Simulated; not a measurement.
**RbFeF4: parallel and opposed starts**

Does RbFeF4 prefer parallel or opposed moments?

Calculated with an electronic-structure code; PBEsol with U = 4.5 eV on Fe d; plane-wave spin-polarised DFT, collinear, default PAW files, self-consistent single point.

**1. The structure**

It takes space group P4/mmm (No. 123, tetragonal). Conventional cell: a = 3.894 Å, b = 3.894 Å, c = 6.378 Å, α = 90.00°, β = 90.00°, γ = 90.00°. Nearest to Rb lie 8 F at 3.05 Å. Nearest to Fe lie 6 F at 1.89 to 1.95 Å. Nearest to F lie 1 Fe at 1.89 Å and 4 Rb at 3.05 Å. Nearest to F lie 2 Fe at 1.95 Å. Farther neighbours and most contacts between anions are not listed.

**2. Run 1 (ferro +)**

The first start has every moment pointing the same way.

File input.yaml:

```yaml
crystal:
  lattice:
    - [3.894064785, 0.0, 0.0]
    - [0.0, 3.894064785, 0.0]
    - [0.0, 0.0, 6.37808434]
  atoms:
    - { symbol: Rb, position: [0.0, 0.0, 0.0] }
    - { symbol: Fe, position: [0.5, 0.5, 0.5], spin: 4.0 }
    - { symbol: F, position: [0.5, 0.5, 0.79594812] }
    - { symbol: F, position: [0.5, 0.5, 0.20405188] }
    - { symbol: F, position: [0.5, 0.0, 0.5] }
    - { symbol: F, position: [0.0, 0.5, 0.5] }
magnetization:
  spin_polarized: true
kpoints:
  mp_grid: { grid: [6, 6, 4] }
hamiltonian:
  xc: pbesol
  hubbard:
    sites: [{ species: Fe, l: d, u_eff: 4.5 }]
    projectors: ortho-atomic
scf:
  occupations: { method: fermi_dirac, width: 0.1 }
checkpoint:
  write: ground.run
  compress: false
  write_wavefunctions: false
  write_every: 100000
output:
  write_density: true
  write_potential: true
  elf: true
  volumetric_format: npy
```

The run is started by

```
dft run input.yaml --threads 4 --pin off --max-ram 8192MiB --backend cpu --events-out ev --progress --plain --runs-dir out
```

Numbers of over 12 decimals in the logs are rounded to 6 here.

Log:

```text
Engine: dft, aarch64-unknown-linux-gnu
Pseudopotentials: kind: paw
Pseudopotential: Rb, paw, valence charge 9, recommended cutoff 420 eV (normal), Rb.paw
Pseudopotential: Fe, paw, valence charge 16, recommended cutoff 420 eV (normal), Fe.paw
Pseudopotential: F, paw, valence charge 7, recommended cutoff 420 eV (normal), F.paw
Functional definition: PBEsol
  exchange = pbesol_x
  correlation = pbesol_c
Crystal: 6 atoms, lattice volume = 96.716 Å³
Basis set: ecut = 420 eV, 1893 PW (Γ)
Bands: 35, of which v1, the nominal top of the filled ones, is band 27 counted from 1 (26 counted from 0)
Symmetry: 16 space group operations
Space group: P4/mmm (ITA 123), of the structure as read, at distance tolerance 4.6e-5 Å
Magnetic group: BNS 123.339 (UNI 999), of the structure as read, at distance tolerance 4.6e-5 Å
k-points: 30 of 144
Non-local potential: Rb, projectors of the file, l = 0: 3, l = 1: 2, l = 2: 2
Non-local potential: Fe, projectors of the file, l = 0: 3, l = 1: 2, l = 2: 3, l = 3: 1
Non-local potential: F, projectors of the file, l = 0: 2, l = 1: 2, l = 2: 1
PAW form: soft (Blöchl's): semilocal exchange-correlation on the pseudo side does not see the compensation charge
PAW frozen core: Rb, regenerated for the run's functional, and the local potential with it (the file was generated under x = pbe(κ = 0.804, μ = 0.219515), c = pbe(β = 0.066725))
PAW frozen core: Fe, regenerated for the run's functional, and the local potential with it (the file was generated under x = pbe(κ = 0.804, μ = 0.219515), c = pbe(β = 0.066725))
PAW frozen core: F, regenerated for the run's functional, and the local potential with it (the file was generated under x = pbe(κ = 0.804, μ = 0.219515), c = pbe(β = 0.066725))
PAW one-centre angular grid: Rb, 110 points (default); XC on 64 Gauss nodes
PAW one-centre angular grid: Fe, 590 points (default); XC on 64 Gauss nodes
PAW one-centre angular grid: F, 110 points (default); XC on 64 Gauss nodes
Initial density: superposition of atomic densities (chi_scale 0.1, normalization cell, long waves kept (reshape's long-wave potential 0.15 eV rms))
Starting moments: Σ|m| = 4 μB on 1 of 6 sites
Initial wavefunctions: pseudopotential atomic-orbital guess
Functional: x = pbesol(κ = 0.804, μ = 0.123457), c = pbesol(β = 0.046)
SCF iter   1: F=—  HF=-10881.110436 eV  |F-HF|=—  |Δ(HF+E_count)|=         —  Δρ=3.35e-1 (↑1.27e-1 ↓3.35e-1)  dr2=1.79e2  dr2_m=1.31e1  M=1.575 μB ∫|m|=1.581 μB  β_m=0.30  ethr=3.10e-3  ⟨swp⟩=8.0  Hψ=9403  notcnv=0
preconditioner: auto → Kerker (q_TF=auto, 2.468 Å⁻¹)  [metal: Δε(μ)=0.012 eV  Ē_g=12.987 eV  σ=0.100 eV  W_gap=0.03  n_scr=20 (ndim 8)  ℏωp=24.8 eV  f_vac=0.069  D(μ)=8.84/eV (n_scr^D=108)]
spin=Collinear: Kerker preconditioning applied to the charge; magnetization (m = ρ↑ − ρ↓) channel mixes plain (no charge-response kernel on spin).
SCF iter   2: F=—  HF=-10872.254751 eV  |F-HF|=—  |Δ(HF+E_count)|=    8.86e0  Δρ=1.35e-1 (↑5.61e-2 ↓1.35e-1)  dr2=1.64e1  dr2_m=3.99e0  M=5.000 μB ∫|m|=5.000 μB  β_m=1.00  ethr=3.10e-3  ⟨swp⟩=4.0  Hψ=6788  notcnv=0  defer=100
preconditioner: auto → Resta (q_TF=auto, 2.468 Å⁻¹)  ε∞=4.9  [insulator: Δε(μ)=0.822 eV  Ē_g=11.342 eV  σ=0.100 eV  W_gap=0.94  n_scr=20 (ndim 8)  ℏωp=22.3 eV  f_vac=0.060  D(μ)=0.01/eV (n_scr^D=0)  ε∞_Penn≈4.9]
spin=Collinear: Resta preconditioning applied to the charge; magnetization (m = ρ↑ − ρ↓) channel mixes plain (no charge-response kernel on spin).
SCF iter   3: F=—  HF=-10868.960296 eV  |F-HF|=—  |Δ(HF+E_count)|=    3.29e0  Δρ=5.06e-2 (↑4.03e-2 ↓5.06e-2)  dr2=6.76e0  dr2_m=4.32e-2  M=5.000 μB ∫|m|=5.005 μB  β_m=1.00  ethr=3.10e-3  ⟨swp⟩=3.5  Hψ=5030  notcnv=0  defer=59
SCF iter   4: F=—  HF=-10868.631469 eV  |F-HF|=—  |Δ(HF+E_count)|=   3.29e-1  Δρ=2.44e-2 (↑1.65e-2 ↓2.44e-2)  dr2=1.06e0  dr2_m=7.75e-2  M=4.995 μB ∫|m|=4.996 μB  β_m=0.30  ethr=3.10e-3  ⟨swp⟩=3.5  Hψ=5540  notcnv=0  defer=103
Mixer restart at iter 4: flushing history
spin-set hold released at iteration 4 (site moments contracting): the magnetisation degrees of freedom join the quasi-Newton model from the next iteration; the mixer history was flushed
SCF iter   5: F=—  HF=-10868.786216 eV  |F-HF|=—  |Δ(HF+E_count)|=   1.55e-1  Δρ=7.85e-3 (↑7.85e-3 ↓7.68e-3)  dr2=4.25e-1  dr2_m=1.90e-2  M=5.000 μB ∫|m|=5.005 μB  β_m=0.46  ethr=2.01e-3  ⟨swp⟩=2.6  Hψ=4197  notcnv=0  defer=105
SCF iter   6: F=—  HF=-10869.069294 eV  |F-HF|=—  |Δ(HF+E_count)|=   2.83e-1  Δρ=5.20e-3 (↑5.05e-3 ↓5.20e-3)  dr2=2.15e-1  dr2_m=7.58e-3  M=5.000 μB ∫|m|=5.006 μB  β_m=0.73  ethr=8.02e-4  ⟨swp⟩=2.7  Hψ=2717  notcnv=0  defer=108
SCF iter   7: F=—  HF=-10869.102948 eV  |F-HF|=—  |Δ(HF+E_count)|=   3.37e-2  Δρ=1.96e-3 (↑1.89e-3 ↓1.96e-3)  dr2=2.52e-2  dr2_m=4.43e-4  M=5.000 μB ∫|m|=5.009 μB  β_m=0.87  ethr=4.05e-4  ⟨swp⟩=3.1  Hψ=4866  notcnv=0  defer=108
SCF iter   8: F=—  HF=-10869.102043 eV  |F-HF|=—  |Δ(HF+E_count)|=   9.05e-4  Δρ=2.98e-3 (↑1.76e-3 ↓2.98e-3)  dr2=1.50e-2  dr2_m=6.52e-4  M=5.000 μB ∫|m|=5.010 μB  β_m=0.78  ethr=4.75e-5  ⟨swp⟩=2.2  Hψ=3749  notcnv=0  defer=107
SCF iter   9: F=—  HF=-10869.098714 eV  |F-HF|=—  |Δ(HF+E_count)|=   3.33e-3  Δρ=6.04e-4 (↑5.95e-4 ↓6.04e-4)  dr2=1.28e-3  dr2_m=3.45e-5  M=5.000 μB ∫|m|=5.011 μB  β_m=0.81  ethr=2.84e-5  ⟨swp⟩=2.0  Hψ=3371  notcnv=0  defer=107
SCF iter  10: F=—  HF=-10869.098675 eV  |F-HF|=—  |Δ(HF+E_count)|=   3.93e-5  Δρ=2.22e-4 (↑1.19e-4 ↓2.22e-4)  dr2=1.06e-4  dr2_m=5.05e-6  M=5.000 μB ∫|m|=5.011 μB  β_m=0.90  ethr=2.41e-6  ⟨swp⟩=2.0  Hψ=3018  notcnv=0  defer=107
SCF iter  11: F=—  HF=-10869.098726 eV  |F-HF|=—  |Δ(HF+E_count)|=   5.12e-5  Δρ=1.21e-4 (↑1.21e-4 ↓1.15e-4)  dr2=3.15e-5  dr2_m=1.33e-6  M=5.000 μB ∫|m|=5.011 μB  β_m=0.84  ethr=1.99e-7  ⟨swp⟩=2.0  Hψ=3270  notcnv=0  defer=107
SCF iter  12: F=—  HF=-10869.098727 eV  |F-HF|=—  |Δ(HF+E_count)|=   5.88e-7  Δρ=2.93e-5 (↑2.26e-5 ↓2.93e-5)  dr2=2.16e-6  dr2_m=1.14e-7  M=5.000 μB ∫|m|=5.011 μB  β_m=0.92  ethr=5.94e-8  ⟨swp⟩=2.0  Hψ=3582  notcnv=0  defer=107
SCF iter  13: F=—  HF=-10869.098728 eV  |F-HF|=—  |Δ(HF+E_count)|=   1.75e-6  Δρ=1.14e-5 (↑7.98e-6 ↓1.14e-5)  dr2=3.77e-7  dr2_m=6.08e-9  M=5.000 μB ∫|m|=5.011 μB  β_m=0.96  ethr=4.07e-9  ⟨swp⟩=2.0  Hψ=3218  notcnv=0  defer=107
SCF iter  14: F=—  HF=-10869.098729 eV  |F-HF|=—  |Δ(HF+E_count)|=   3.61e-7  Δρ=8.15e-6 (↑6.00e-6 ↓8.15e-6)  dr2=1.46e-7  dr2_m=2.12e-9  M=5.000 μB ∫|m|=5.011 μB  β_m=0.81  ethr=1.89e-10  ⟨swp⟩=10.8  Hψ=8971  notcnv=0
SCF iter  15: F=-10869.098729 eV  HF=-10869.098729 eV  |F-HF|=7.93e-9  |Δ(HF+E_count)|=   5.24e-9  Δρ=8.70e-7 (↑8.58e-7 ↓8.70e-7)  dr2=3.51e-9  dr2_m=6.72e-11  M=5.000 μB ∫|m|=5.011 μB  ethr=1.89e-10  ⟨swp⟩=3.9  Hψ=5382  notcnv=0
SCF 1 converged in 15 iterations: F = -10869.098729 eV  dr2 = 3.51e-9
  greatest PAW one-centre occupation: 1.002 electrons in one spin orbital (limit 2), on the Fe atom at site 1 (counted from 0), in its partial waves of l = 1
SCF converged after 15 iterations
Magnetization: 5.0000 μB (29.0000 up, 24.0000 down)
Absolute magnetization: 5.0108 μB (∫|ρ↑−ρ↓|, with the PAW one-centre terms)
Spin contamination: 0.0025 ħ² per cell (⟨S²⟩ above its minimum at these occupations)
Per-site moments (μB) at R_I (Å): [(0.00153561, 1.256309), (3.995246, 0.778628), (0.121233, 0.778628), (0.121233, 0.778628), (0.140672, 0.803151), (0.140672, 0.803151)]
Free energy (F): -10869.098729 eV
Harris-Foulkes:  -10869.098729 eV  (|F-HF|=7.93e-9)
Internal energy: -10869.098718 eV  (E = F + TS)
E sigma→0 (E₀):  -10869.098723 eV
Entropy (-TS):   -0.000011 eV (-0.002 meV/atom)
Fermi energy:    4.273715 eV
--- Per-component energies (eV) ---
  E_band       = -704.051304
  E_kinetic    = 1347.406943
  E_local      = -7307.850313  (includes V_loc(G=0)·N_el)
  E_nonlocal   = 696.610052
  E_hartree    = 2925.361050
  E_xc         = -556.299258
  E_vxc        = -687.147070  (∫ρ·V_xc dr)
  E_hubbard    = 1.435878  (on-site DFT+U / exact-exchange correction)
  E_vhub       = -10.025846  (the Hubbard potential's part of the band-sum identity)
  E_paw        = -4677.471815  (= ΣΔE_a)
  E_vpaw       = -593.776975  (= ΣTr[D̂ρ^β])
  E_aug_tail   = 0.009669  (compensation charges beyond the density's cutoff)
  E_ewald      = -3298.773567
  E_core_change = 0.472643  (= ΣΔE_core)
  E_smearing   = -0.000011  (= −TS)
  E_closure    = -0.000000  (closes the sum)
  Σ components = -10869.098729   (vs F -10869.098729, Δ=0.00e0)
--- Band table (eV; the first three rows and the last of 60) ---
  k-point 0 ↑: bands = [... 23 lower, 1.1113, 1.2595, 1.2595, 1.3317, 1.5388, 1.5388, 8.2762, 10.7949, ... 4 higher]
  k-point 1 ↑: bands = [... 23 lower, 0.7254, 1.2891, 1.2891, 1.5071, 1.5071, 1.7129, 8.7125, 10.8444, ... 4 higher]
  k-point 2 ↑: bands = [... 23 lower, 0.6435, 1.3323, 1.3323, 1.4620, 1.4620, 1.8982, 9.7843, 9.8353, ... 4 higher]
  k-point 29 ↓: bands = [... 23 lower, 1.7801, 6.0775, 6.0775, 6.1684, 7.4166, 7.7880, 12.0782, 12.3307, ... 4 higher]
Occupation matrices written to <dir>
```

Wall time 6.7 s (4 threads of Arm Neoverse V1, shared host); peak memory 0.52 GiB; 25 s of CPU time.

Site moment by atom:

```
atom  site moment (μB)
 Rb1              0.00
 Fe2              4.00
  F3              0.12
  F4              0.12
  F5              0.14
  F6              0.14
```

The run ends ferromagnetic, with moments up to 4.00 μB.

Spin density in the ac plane at fractional y = 0.500, with atoms of Fe and F within 0.2 Å of it.

Ten even steps from '0' (0.00 × 1e0 e/Å³) to '9' (10.00 × 1e0 e/Å³), each cell a mean:
```
00000000000000
00000000000000
00000000000000
00000000000000
00000000000000
00000000000000
00000000000000
00000000000000
00000001000000
00000135300000
00000269510000
00000146310000
00000012100000
00000000000000
00000000000000
00000000000000
00000000000000
00000000000000
00000000000000
00000000000000
00000000000000
00000000000000
```
Columns run along a (3.9 Å), rows up along c (6.4 Å). Atoms in or near the plane, at fractional coordinates: Fe at (0.50, 0.50), F at (0.50, 0.80), F at (0.50, 0.20), F at (0.00, 0.50).

Valence density in the ac plane at fractional y = 0.500, with atoms of Fe and F within 0.2 Å of it. It is the smooth field of the valence electrons, not physical close to the nuclei.

Ten steps, logarithmic in the rise over the least value, from '_' (0 e/Å³) to '@' (31 e/Å³), each cell a mean:
```
______________..____________
__________..::::::..________
________..--++++==::..______
________::++####**==..______
________::++####**==..______
________::==++**++--..______
________..::--==--::..______
....____....::::::..____....
==--::....--==++==::....::--
##**--::::++%%%%##==::::==**
%%##==::--##@@@@%%++::--++##
##**==::--**%%@@%%++::::==**
++==::....==****++--....--==
::....__....::--::..____..::
________..::::--::..________
________..--++++==--..______
________::++####**==..______
________::++##%%##==..______
________..==++**++--..______
________..::------..________
____________......__________
____________________________
```
Columns run along a (3.9 Å), rows up along c (6.4 Å). Atoms in or near the plane, at fractional coordinates: Fe at (0.50, 0.50), F at (0.50, 0.80), F at (0.50, 0.20), F at (0.00, 0.50).

ELF in the ac plane at fractional y = 0.500, with atoms of Fe and F within 0.2 Å of it. It is the smooth field of the valence electrons, not physical close to the nuclei.

Ten even steps from '0' (0.00) to '9' (0.87), each cell a mean:
```
00000122210000
00014677753000
00037999986200
00158986897400
00148975897300
00026888885100
21003677752001
75201122210136
98621234310378
88831578741488
57832699851587
78832589741588
99721356521389
76310122210147
42002455531013
00025888874100
00147976897300
00158976897400
00147998986300
00025788874100
00001334321000
00000000000000
```
Columns run along a (3.9 Å), rows up along c (6.4 Å). Atoms in or near the plane, at fractional coordinates: Fe at (0.50, 0.50), F at (0.50, 0.80), F at (0.50, 0.20), F at (0.00, 0.50).

**3. Run 2 (antiferro q=(1/2,1/2,1/2) +−)**

Wavevectors q are in fractions of the reciprocal vectors of the first cell as typed.

Opposed moments come next.

To compare like with like, the orbital state of the lowest run so far is carried over.

This order needs a doubled cell of 12 atoms.

File input.yaml:

```yaml
crystal:
  lattice:
    - [7.78812957, 0.0, 0.0]
    - [3.894064785, 3.894064785, 0.0]
    - [3.894064785, 0.0, 6.37808434]
  atoms:
    - { symbol: Rb, position: [0.0, 0.0, 0.0] }
    - { symbol: Rb, position: [0.5, 0.0, 0.0] }
    - { symbol: Fe, position: [0.75, 0.5, 0.5], spin: 4.0 }
    - { symbol: Fe, position: [0.25, 0.5, 0.5], spin: -4.0 }
    - { symbol: F, position: [0.60202594, 0.5, 0.79594812] }
    - { symbol: F, position: [0.10202594, 0.5, 0.79594812] }
    - { symbol: F, position: [0.89797406, 0.5, 0.20405188] }
    - { symbol: F, position: [0.39797406, 0.5, 0.20405188] }
    - { symbol: F, position: [0.0, 0.0, 0.5] }
    - { symbol: F, position: [0.5, 0.0, 0.5] }
    - { symbol: F, position: [0.5, 0.5, 0.5] }
    - { symbol: F, position: [0.0, 0.5, 0.5] }
magnetization:
  spin_polarized: true
kpoints:
  mp_grid: { grid: [6, 6, 6] }
hamiltonian:
  xc: pbesol
  hubbard:
    occupation_matrices:
      a1_more:
        matrix:
          - [0.9938, 0.0, 0.0, 0.0, 0.0]
          - [0.0, 0.9962, 0.0, 0.0, 0.0]
          - [0.0, 0.0, 0.9962, 0.0, 0.0]
          - [0.0, 0.0, 0.0, 0.9943, 0.0]
          - [0.0, 0.0, 0.0, 0.0, 0.9964]
      a1_less:
        matrix:
          - [0.2752, 0.0, 0.0, 0.0, 0.0]
          - [0.0, 0.1061, 0.0, 0.0, 0.0]
          - [0.0, 0.0, 0.1061, 0.0, 0.0]
          - [0.0, 0.0, 0.0, 0.1877, 0.0]
          - [0.0, 0.0, 0.0, 0.0, 0.0801]
    sites:
      - { site: 2, l: d, u_eff: 4.5, starting_ns: [{ spin: up, occupation_matrix: a1_more }, { spin: down, occupation_matrix: a1_less }] }
      - { site: 3, l: d, u_eff: 4.5, starting_ns: [{ spin: up, occupation_matrix: a1_less }, { spin: down, occupation_matrix: a1_more }] }
    projectors: ortho-atomic
scf:
  occupations: { method: fermi_dirac, width: 0.1 }
  lower_state_search: "off"
checkpoint:
  write: ground.run
  compress: false
  write_wavefunctions: false
  write_every: 100000
```

Log:

```text
[...]
Crystal: 12 atoms, lattice volume = 193.431 Å³
Basis set: ecut = 420 eV, 3773 PW (Γ)
Bands: 69, of which v1, the nominal top of the filled ones, is band 53 counted from 1 (52 counted from 0)
Symmetry: 16 space group operations
[...]
k-points: 30 of 216
[...]
Starting moments: Σ|m| = 8 μB on 2 of 12 sites
Starting magnetic order: antiferromagnet; a translation exchanges its spin sublattices: spin-degenerate at every k-point
[...]
SCF iter   1: F=—  HF=-21760.636010 eV  |F-HF|=—  |Δ(HF+E_count)|=         —  Δρ=2.47e-1 (↑2.47e-1 ↓2.47e-1)  dr2=3.46e2  dr2_m=2.36e1  M=0.000 μB ∫|m|=2.391 μB  β_m=0.30  ethr=3.10e-3  ⟨swp⟩=6.1  Hψ=8272  notcnv=0  defer=58
[...]
SCF iter  14: F=-21738.475819 eV  HF=-21738.475819 eV  |F-HF|=1.60e-9  |Δ(HF+E_count)|=   2.65e-7  Δρ=1.45e-6 (↑1.45e-6 ↓1.45e-6)  dr2=1.10e-8  dr2_m=2.68e-10  M=0.000 μB ∫|m|=9.354 μB  ethr=9.43e-11  ⟨swp⟩=3.0  Hψ=4007  notcnv=0
SCF 1 converged in 14 iterations: F = -21738.475819 eV  dr2 = 1.10e-8
[...]
SCF converged after 14 iterations
Magnetization: 0.0000 μB (53.0000 up, 53.0000 down)
Absolute magnetization: 9.3578 μB (∫|ρ↑−ρ↓|, with the PAW one-centre terms)
[...]
Per-site moments (μB) at R_I (Å): [(-4.187335875301235e-16, 1.256309), (3.742471910003987e-16, 1.256309), (3.937924, 0.778628), (-3.937924, 0.778628), (0.108031, 0.778628), (-0.108031, 0.778628), (0.108031, 0.778628), (-0.108031, 0.778628), (1.8702386887022874e-17, 0.803151), (4.242137654735912e-17, 0.803151), (-2.0198860873005208e-16, 0.803151), (2.60251337403424e-16, 0.803151)]
Free energy (F): -21738.475819 eV
[...]
Internal energy: -21738.475818 eV  (E = F + TS)
E sigma→0 (E₀):  -21738.475818 eV
Entropy (-TS):   -0.000001 eV (-0.000 meV/atom)
Fermi energy:    4.195477 eV
[...]
--- Specified on-site occupations, and those of the state reported ---
  electrons in the specified blocks: 11.4642 specified, 11.5281 found
  site 2 (l=d) ↓: largest change of an orbital's occupation 0.0395; electrons 0.7552 specified, 0.7952 found; spectral distance 0.0413
  site 3 (l=d) ↑: largest change of an orbital's occupation 0.0395; electrons 0.7552 specified, 0.7952 found; spectral distance 0.0413
[...]
Occupation matrices written to <dir>
```

Wall time 12 s (4 threads); peak memory 1 GiB; 45 s of CPU time.

Site moment by atom:

```
atom  site moment (μB)
 Rb1              0.00
 Rb2              0.00
 Fe3              3.94
 Fe4             -3.94
  F5              0.11
  F6             -0.11
  F7              0.11
  F8             -0.11
  F9              0.00
 F10              0.00
 F11              0.00
 F12              0.00
```

The run ends antiferromagnetic, with moments up to 3.94 μB, 23.2 meV an atom below the first run in free energy.

[end of part 1 of 2]

[Logs and program files are shortened in this print: banners, set-up blocks, solver, clock and traceback lines can be left out without a mark of their own.]

[Logs are printed without paths, hosts, clocks, repeated set-up lines and the standing remarks that a program may print on its own settings, such as how far it seeks lower states.]

[Hosts, paths, dates, database ids (printed as entryN), source tags and the programs' standing remarks are cut or masked in the printed files.]

[Where a cell is said to come from a database of computed structures, the database is the Materials Project.]
